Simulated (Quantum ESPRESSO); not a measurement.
# TePb (Fm-3m): potentials for phonons

Wanted: the same phonon run on TePb (Fm-3m) at several levels.

Program: Quantum ESPRESSO 7.5. Level of theory: DFT LDA, scalar-relativistic, plane waves, GBRV ultrasoft pseudopotentials. Results are calculated unless marked as measured.

**What experiment says.**

For PbTe, rocksalt (melt-grown single-crystal fragment, about 42 um across, 125 K), “Correlated local dipoles in PbTe” (2017, arxiv:1709.02863) gives, by single-crystal x-ray diffraction: lattice constant a (cubic lattice constant a at 125 K) 6.4397 ± 0.0001 Å.

“Lattice Properties of PbX (X = S, Se, Te): Experimental Studies and ab initio Calculations Including Spin-Orbit Effects” (2008, arxiv:0808.3152) quotes from earlier work for PbTe, rock salt (bulk crystal, 300 K): infrared mode (TO at Gamma) 32 cm⁻¹ [soft, strongly temperature-dependent mode (18 cm-1 at 5 K); room-temperature value not …].

Report form: the programs' logs are mostly left out.

## (1) The structure

Symmetry: Fm-3m, No. 225, cubic system. Conventional cell: a = 6.462 Å, b = 6.462 Å, c = 6.462 Å, α = 90.00°, β = 90.00°, γ = 90.00°. Nearest to Te lie 6 Pb at 3.23 Å. Pb has 6 Te at 3.23 Å nearest. Farther neighbours and most contacts between anions are not listed.

## (2) A first look

A cheap run with smearing and empty bands tells whether the crystal has a gap, which decides between fixed occupations and smearing later on.

File probe.in:

```
&control
   calculation = 'scf'
   prefix = 'x'
   outdir = './tmp'
   pseudo_dir = './pseudo'
   tprnfor = .true.
   tstress = .true.
   verbosity = 'high'
/
&system
   ibrav = 0
   nat = 2
   ntyp = 2
   ecutwfc = 40.0
   ecutrho = 240.0
   occupations = 'smearing'
   smearing = 'gaussian'
   degauss = 0.01
/
&electrons
   conv_thr = 1.0d-07
   mixing_beta = 0.7
   electron_maxstep = 100
/
ATOMIC_SPECIES
 Te    127.6000  Te.upf
 Pb    207.2000  Pb.upf
CELL_PARAMETERS angstrom
     0.000000000    3.231000000    3.231000000
     3.231000000    0.000000000    3.231000000
     3.231000000    3.231000000    0.000000000
ATOMIC_POSITIONS crystal
 Te     0.500000000   0.500000000   0.500000000
 Pb     0.000000000   0.000000000   0.000000000
K_POINTS automatic
 6 6 6 0 0 0
```

The run is started by

```bash
> OMP_NUM_THREADS=1 mpirun -n 4 pw.x -nk 4 -in probe.in > probe.out
```

It took 3.5 s on 4 MPI ranks of Arm Neoverse V1, shared host; 14 s of CPU time.

Read from the output:

```
volume per atom   : 33.73 Å³
pressure          : -1.835 GPa
gap on the k-mesh : 0.6234 eV
```

A gap of 0.62 eV opens on this mesh, so the crystal is taken as an insulator; the start stands at -1.8 GPa.

## (3) Relaxing the cell and atoms

Frequencies change by per cents with a per cent of volume, so the structure is first brought to rest at this level of theory.

File relax.in:

```
&control
   calculation = 'vc-relax'
   prefix = 'x'
   outdir = './tmp'
   pseudo_dir = './pseudo'
   tprnfor = .true.
   tstress = .true.
   forc_conv_thr = 2.0d-05
   etot_conv_thr = 1.0d-07
   nstep = 40
/
&system
   ibrav = 0
   nat = 2
   ntyp = 2
   ecutwfc = 40.0
   ecutrho = 240.0
   occupations = 'fixed'
   nbnd = 12
/
&electrons
   conv_thr = 1.0d-11
   mixing_beta = 0.7
   electron_maxstep = 100
/
&ions
/
&cell
   press_conv_thr = 0.2
/
ATOMIC_SPECIES
 Te    127.6000  Te.upf
 Pb    207.2000  Pb.upf
CELL_PARAMETERS angstrom
     0.000000000    3.231000000    3.231000000
     3.231000000    0.000000000    3.231000000
     3.231000000    3.231000000    0.000000000
ATOMIC_POSITIONS crystal
 Te     0.500000000   0.500000000   0.500000000
 Pb     0.000000000   0.000000000   0.000000000
K_POINTS automatic
 6 6 6 0 0 0
```

The run is started by

```bash
> OMP_NUM_THREADS=1 mpirun -n 4 pw.x -nk 4 -in relax.in > relax.out
```

Elapsed: 26 s, on 4 MPI ranks; 1.7 min of CPU time.

Relaxation path:

| step | energy less that of the first step (eV) | largest force (eV/Å) | pressure (GPa) | volume (Å³) |
| --- | --- | --- | --- | --- |
| 1 | 0.0000 | 0.0000 | -1.84 | 67.46 |
| 2 | -0.0065 | 0.0000 | -1.45 | 66.83 |
| 3 | -0.0130 | 0.0000 | -0.83 | 65.89 |
| 4 | -0.0160 | 0.0000 | 0.05 | 64.68 |
| 5 | -0.0160 | 0.0000 | 0.00 | 64.75 |
| 6 | -0.0160 | 0.0000 | 0.00 | 64.75 |
| 7 | -0.0157 | 0.0000 | 0.01 | 64.75 |

```
conventional cell, symmetrised  before  after  change
                         a (Å)   6.462  6.374  -1.4 %
                         b (Å)   6.462  6.374  -1.4 %
                         c (Å)   6.462  6.374  -1.4 %
              volume (Å³/atom)   33.73  32.37  -4.0 %
```

Final coordinates:

```
CELL_PARAMETERS angstrom
0.00000 3.18714 3.18714
3.18714 0.00000 3.18714
3.18714 3.18714 0.00000
ATOMIC_POSITIONS crystal
Te 0.50000 0.50000 0.50000
Pb 0.00000 0.00000 0.00000
```

The last row of the table of steps is pw.x's closing run on a basis chosen anew for the final cell, so its energy can jump.

Numbers from this step:

```
volume per atom   : 32.37 Å³
pressure          : 0.01 GPa
gap on the k-mesh : 0.5306 eV
```

The volume changes by -4.0 % from the cell with which this run began.

## (4) Self-consistent run for the response

Perturbation theory inherits every error of the wavefunctions, so the threshold is set near the limit of the arithmetic. With a gap, occupations are fixed, which also allows the response to an electric field.

File scf.in:

```
&control
   calculation = 'scf'
   prefix = 'x'
   outdir = './tmp'
   pseudo_dir = './pseudo'
   tprnfor = .true.
   tstress = .true.
/
&system
   ibrav = 0
   nat = 2
   ntyp = 2
   ecutwfc = 40.0
   ecutrho = 240.0
   occupations = 'fixed'
   nbnd = 12
/
&electrons
   conv_thr = 1.0d-12
   mixing_beta = 0.7
   electron_maxstep = 100
/
ATOMIC_SPECIES
 Te    127.6000  Te.upf
 Pb    207.2000  Pb.upf
CELL_PARAMETERS angstrom
     0.000000000    3.187144416    3.187144416
     3.187144416    0.000000000    3.187144416
     3.187144416    3.187144416    0.000000000
ATOMIC_POSITIONS crystal
 Te     0.500000000   0.500000000   0.500000000
 Pb     0.000000000   0.000000000   0.000000000
K_POINTS automatic
 6 6 6 0 0 0
```

The run is started by

```bash
> OMP_NUM_THREADS=1 mpirun -n 4 pw.x -nk 4 -in scf.in > scf.out
```

The job ended after 6.9 s (4 MPI ranks).

The cell stands at 0.01 GPa, close enough for phonons.

## (5) Zone-centre response

At q = 0 one unit cell holds all displacements; symmetry groups them into irreducible representations that are solved one by one. The response to a field gives ε∞ and the Born charges, which polar modes need.

File ph.in:

```
phonons
&inputph
   prefix = 'x'
   outdir = './tmp'
   fildyn = 'g.dyn'
   tr2_ph = 1.0d-18
   epsil = .true.
/
0.000000000000 0.000000000000 0.000000000000
```

The run is started by

```bash
> OMP_NUM_THREADS=1 mpirun -n 4 ph.x -nk 4 -in ph.in > ph.out
```

Run time: 76 s. Hardware: 4 MPI ranks.

This step gave:

| Quantity | Value |
| --- | --- |
| miss of the charge sum rule | 0.06849 e |
| largest acoustic frequency at the zone centre before the sum rule | -4.77 cm⁻¹ |
| highest optical zone-centre mode (no LO-TO term) | 32.86 cm⁻¹ |
| lowest optical zone-centre mode | 32.86 cm⁻¹ |
| mean high-frequency dielectric constant | 39.37 |
| largest Born charge in size (third of the trace) | 5.730 e |

Born charge (rows field, columns displacement), before the sum rule (e), principal values of the symmetric part by kind of site:

```csv
atom,atoms with these values,low,middle,high,mean
Te1,1,-5.73,-5.73,-5.73,-5.73
Pb2,1,5.66,5.66,5.66,5.66
```

In full for Te1:

```
-5.73  0.00  0.00
 0.00 -5.73  0.00
 0.00  0.00 -5.73
```

High-frequency dielectric tensor:

```
39.37  0.00  0.00
 0.00 39.37  0.00
 0.00  0.00 39.37
```

The acoustic modes at Γ come out as far as 4.8 cm⁻¹ from zero, where they should vanish, a small numerical error; the Born charges miss their sum rule by 0.068 e, too much: mesh or cutoff is short for the field response.

## (6) Modes with the sum rule

A rigid shift of the crystal must cost nothing, but grids and finite bases break this; the acoustic sum rule is imposed before the matrix is diagonalised again. With Born charges the intensities follow, and the static dielectric tensor.

File dynmat.in:

```
&input
   fildyn = 'g.dyn'
   asr = 'simple'
   fileig = 'dynmat.eig'
   lperm = .true.
/
```

The run is started by

```bash
> dynmat.x -in dynmat.in > dynmat.out
```

Wall time 0.46 s (1 thread).

Numbers from this step:

```yaml
highest_optical_zone_centre_mode_no_lo_to_term: 33.18 cm⁻¹
lowest_optical_zone_centre_mode: 33.18 cm⁻¹
mean_static_dielectric_constant: 322.9
```

Unit eigenvectors of the mass-weighted matrix after the sum rule; no LO-TO term. Modes at Γ, with each element's share of the kinetic energy:

```
mode  frequency (cm⁻¹)  symmetry  Te %  Pb %
   1               0.0  acoustic    38    62
   2               0.0  acoustic    38    62
   3               0.0  acoustic    38    62
   4              33.2       T1u    62    38
   5              33.2       T1u    62    38
   6              33.2       T1u    62    38
```

Displacements in mode 4 (33.2 cm⁻¹), the largest set to 1:
```
Te1  0.00  0.00  1.00
Pb2  0.00  0.00 -0.62
```

Degenerate modes summed, no LO-TO term. Lines of the infrared spectrum (strongest = 100):

```
position (cm⁻¹)  lines merged  label  IR intensity, relative
             33             3    T1u                     100
```

Static dielectric tensor (ions relaxed, fixed cell):

```
322.9   0.0   0.0
  0.0 322.9   0.0
  0.0   0.0 322.9
```

The rule also moves an optical mode by 0.3 cm⁻¹.

## (7) The LO-TO splitting (1 0 0)

A longitudinal polar mode sets up a macroscopic field that stiffens it; the term hangs on the direction from which q goes to zero.

File dynmat.in:

```
&input
   fildyn = 'g.dyn'
   asr = 'simple'
   fileig = 'dynmat.eig'
   q(1) = 1.0
   q(2) = 0.0
   q(3) = 0.0
/
```

The run is started by

```bash
> dynmat.x -in dynmat.in > dynmat.out
```

Wall time 0.45 s (1 thread).

This step gave:

* highest mode moved by the LO-TO term: 95.03 cm⁻¹

Zone-centre frequencies as printed; negative means imaginary. Modes:

```csv
mode,frequency (cm⁻¹)
1,0
2,0
3,0
4,33.18
5,33.18
6,95.03
```

The field moves one mode, from 33 to 95 cm⁻¹; the others stay.

## (8) Relaxation, LDA, JTH PAW

Each level has its own equilibrium cell, and frequencies belong to that cell.

The potential files change with the level, under the same file names as before.

This step: DFT LDA, scalar-relativistic, plane waves, JTH PAW pseudopotentials (Quantum ESPRESSO 7.5).

relax.in, as its differences from that of step 3:

```diff
@@ -16,3 +16,3 @@
    ecutwfc = 40.0
-   ecutrho = 240.0
+   ecutrho = 200.0
    occupations = 'fixed'
@@ -34,5 +34,5 @@
 CELL_PARAMETERS angstrom
-     0.000000000    3.231000000    3.231000000
-     3.231000000    0.000000000    3.231000000
-     3.231000000    3.231000000    0.000000000
+     0.000000000    3.187144416    3.187144416
+     3.187144416    0.000000000    3.187144416
+     3.187144416    3.187144416    0.000000000
 ATOMIC_POSITIONS crystal
@@ -41,2 +41,2 @@
 K_POINTS automatic
- 6 6 6 0 0 0
+ 8 8 8 0 0 0
```

The run is started by

```bash
> OMP_NUM_THREADS=1 mpirun -n 4 pw.x -nk 4 -in relax.in > relax.out
```

The job ended after 45 s (4 MPI ranks).

Little changed from the start: no atom moved by 0.005 Å and no cell edge by 0.1 %.

This step gave:

```yaml
volume_per_atom: 32.30 Å³
pressure: -0.007000 GPa
gap_on_the_k_mesh: 0.5335 eV
```

The volume changes by -0.2 % from the cell with which this run began.

## (9) Ground state, LDA, JTH PAW

scf.in, as its differences from that of step 4:

```diff
@@ -13,3 +13,3 @@
    ecutwfc = 40.0
-   ecutrho = 240.0
+   ecutrho = 200.0
    occupations = 'fixed'
@@ -26,5 +26,5 @@
 CELL_PARAMETERS angstrom
-     0.000000000    3.187144416    3.187144416
-     3.187144416    0.000000000    3.187144416
-     3.187144416    3.187144416    0.000000000
+     0.000000000    3.184848630    3.184848630
+     3.184848630    0.000000000    3.184848630
+     3.184848630    3.184848630    0.000000000
 ATOMIC_POSITIONS crystal
```

The run is started by

```bash
> OMP_NUM_THREADS=1 mpirun -n 4 pw.x -nk 4 -in scf.in > scf.out
```

Run time: 4.8 s. Hardware: 4 MPI ranks; 19 s of CPU time.

Read from the output:

```yaml
pressure: 0.007000 GPa
gap_on_the_k_mesh: 0.5333 eV
```

## (10) Zone-centre response, LDA, JTH PAW

It starts from a fresh copy of the ground state of step 9.

ph.in is that of step 5.

The run is started by

```bash
> OMP_NUM_THREADS=1 mpirun -n 4 ph.x -nk 4 -in ph.in > ph.out
```

Wall time 72 s (4 MPI ranks).

Numbers from this step:

- miss of the charge sum rule: 0.08992 e
- largest acoustic frequency at the zone centre before the sum rule: -0.42 cm⁻¹
- highest optical zone-centre mode (no LO-TO term): 34.21 cm⁻¹
- lowest optical zone-centre mode: 34.21 cm⁻¹
- mean high-frequency dielectric constant: 38.95
- largest Born charge in size (third of the trace): 5.727 e

Born charge (rows field, columns displacement), before the sum rule (e), principal values of the symmetric part by kind of site:

```csv
atom,atoms with these values,low,middle,high,mean
Te1,1,-5.73,-5.73,-5.73,-5.73
Pb2,1,5.64,5.64,5.64,5.64
```

In full for Te1:

```
-5.73  0.00  0.00
 0.00 -5.73  0.00
 0.00  0.00 -5.73
```

The acoustic modes at Γ come out as far as 0.4 cm⁻¹ from zero, where they should vanish, a small numerical error; the Born charges miss their sum rule by 0.090 e, too much: mesh or cutoff is short for the field response.

## (11) Modes with the sum rule, LDA, JTH PAW

File dynmat.in:

```
&input
   fildyn = 'g.dyn'
   asr = 'simple'
   fileig = 'dynmat.eig'
   lperm = .true.
/
```

The run is started by

```bash
> dynmat.x -in dynmat.in > dynmat.out
```

Wall time 0.46 s (1 thread).

Read from the output:

* mean static dielectric constant: 305.0

Unit eigenvectors of the mass-weighted matrix after the sum rule; no LO-TO term. The modes at Γ (shares of kinetic energy by element, %):

| mode | frequency (cm⁻¹) | symmetry | Te % | Pb % |
| --- | --- | --- | --- | --- |
| 1 | 0.0 | acoustic | 38 | 62 |
| 2 | 0.0 | acoustic | 38 | 62 |
| 3 | 0.0 | acoustic | 38 | 62 |
| 4 | 34.2 | T1u | 62 | 38 |
| 5 | 34.2 | T1u | 62 | 38 |
| 6 | 34.2 | T1u | 62 | 38 |

With LDA and JTH PAW the highest optical mode lies at 34 cm⁻¹, +3.1 % from the first level, in a cell 0.2 % smaller.

## (12) Modes along a direction of q (0 0 1)

File dynmat.in:

```
&input
   fildyn = 'g.dyn'
   asr = 'simple'
   fileig = 'dynmat.eig'
   q(1) = 0.0
   q(2) = 0.0
   q(3) = 1.0
/
```

The run is started by

```bash
> dynmat.x -in dynmat.in > dynmat.out
```

It took 0.46 s on 1 thread.

Read from the output:

```yaml
highest_mode_moved_by_the_lo_to_term: 95.73 cm⁻¹
```

Zone-centre frequencies as printed; negative means imaginary. Modes:

| mode | frequency (cm⁻¹) |
| --- | --- |
| 1 | 0 |
| 2 | 0 |
| 3 | 0 |
| 4 | 34.21 |
| 5 | 34.21 |
| 6 | 95.73 |

The field moves one mode, from 34 to 96 cm⁻¹; the others stay.

## (13) The ladder

Simple sum rule. Levels:

```csv
functional,potentials,ecutwfc (Ry),k mesh,volume (Å³/atom),pressure (GPa),gap (eV),optical mode 1 (cm⁻¹),optical mode 2 (cm⁻¹),optical mode 3 (cm⁻¹),mean ε∞,CPU time (s)
LDA,GBRV ultrasoft,40,6x6x6,32.38,0.01,0.531,33.18,33.18,33.18,39.37,328.5
LDA,JTH PAW,40,6x6x6,32.3,0.01,0.533,34.21,34.21,34.21,38.95,307.5
```

## (14) Outcome

- space group after relaxation: Fm-3m
- volume per atom: 32.4 Å³
- gap on the k-mesh: 0.531 eV
- highest optical zone-centre mode (no LO-TO term): 33.2 cm⁻¹
- highest mode moved by the LO-TO term (probably not converged in the k mesh): 95.0 cm⁻¹
- mean high-frequency dielectric constant (probably not converged in the k mesh): 39.4
- largest Born charge in size (third of the trace) (probably not converged in the k mesh): 5.73 e
- mean static dielectric constant (probably not converged in the k mesh): 322.9
- imaginary optical modes at the zone centre, first level (no q mesh in this session): none
- highest listed optical mode, LDA with GBRV ultrasoft: 33.18 cm⁻¹
- highest listed optical mode, LDA with JTH PAW: 34.21 cm⁻¹

**Reading.** Counted from their means, the levels span 0.2 % in volume and 3.1 % in the highest listed mode, with one functional throughout. Left out of this account: PBE with GBRV ultrasoft, since it is gradient-corrected and no frozen-mode check or second program bears its response out. What is said of the levels holds for those shown. At the LDA level the optical modes of TePb (Fm-3m) at the zone centre (no LO-TO term) lie at 33 cm⁻¹. Along the directions run, the highest mode that the macroscopic field moves lies at 95 cm⁻¹. Lattice motion raises the mean dielectric constant from 39.37 to 322.9. The Born charges miss their sum rule by 0.068 e, a sign that the k mesh or the cutoff is short for the field response. ε∞, the Born charges and what follows from them are probably not converged in the k mesh. The Lyddane-Sachs-Teller relation holds: (ωLO/ωTO)² is 8.20 and ε₀/ε∞ is 8.20. These are harmonic frequencies at zero temperature: anharmonic shifts and linewidths and thermal expansion are left out. Spin-orbit coupling is left out, which can matter for the heavy elements here. The LDA runs differ in the fit of the correlation energy, Perdew-Zunger in some and Perdew-Wang in others.

Comparison with the measured values:

| quantity | measured | LDA GBRV ultrasoft, Quantum ESPRESSO | LDA JTH, Quantum ESPRESSO |
| --- | --- | --- | --- |
| lattice constant a (Å) | 6.4397 | 6.374 (-1.0 %) | 6.370 (-1.1 %) |
| infrared mode, TO at Gamma (cm⁻¹) | 32 | 33 (+3.8 %) | 34 (+6.9 %) |

Measured values from arxiv:1709.02863 (2017) and arxiv:0808.3152 (2008).

Verdict: The lattice constant a is off by -1.0 % at LDA GBRV ultrasoft, Quantum ESPRESSO: fair agreement. The infrared mode is off by +3.8 % at LDA GBRV ultrasoft, Quantum ESPRESSO: fair agreement. The grades are ours: good and fair within 0.7 and 1.5 % for the lattice constant a and 3 and 7 % for the infrared mode. For lattice constants and infrared mode the calculation has a static lattice, without zero-point motion or thermal expansion (measured at up to 300 K). Limits of convergence are named above.

[Host names and launcher messages were left out of these logs when they were recorded.]

[Logs are printed without paths, hosts, clocks, repeated set-up lines and the standing remarks that a program may print on its own settings, such as how far it seeks lower states.]

[Hosts, paths, dates, database ids (printed as entryN), source tags and the programs' standing remarks are cut or masked in the printed files.]
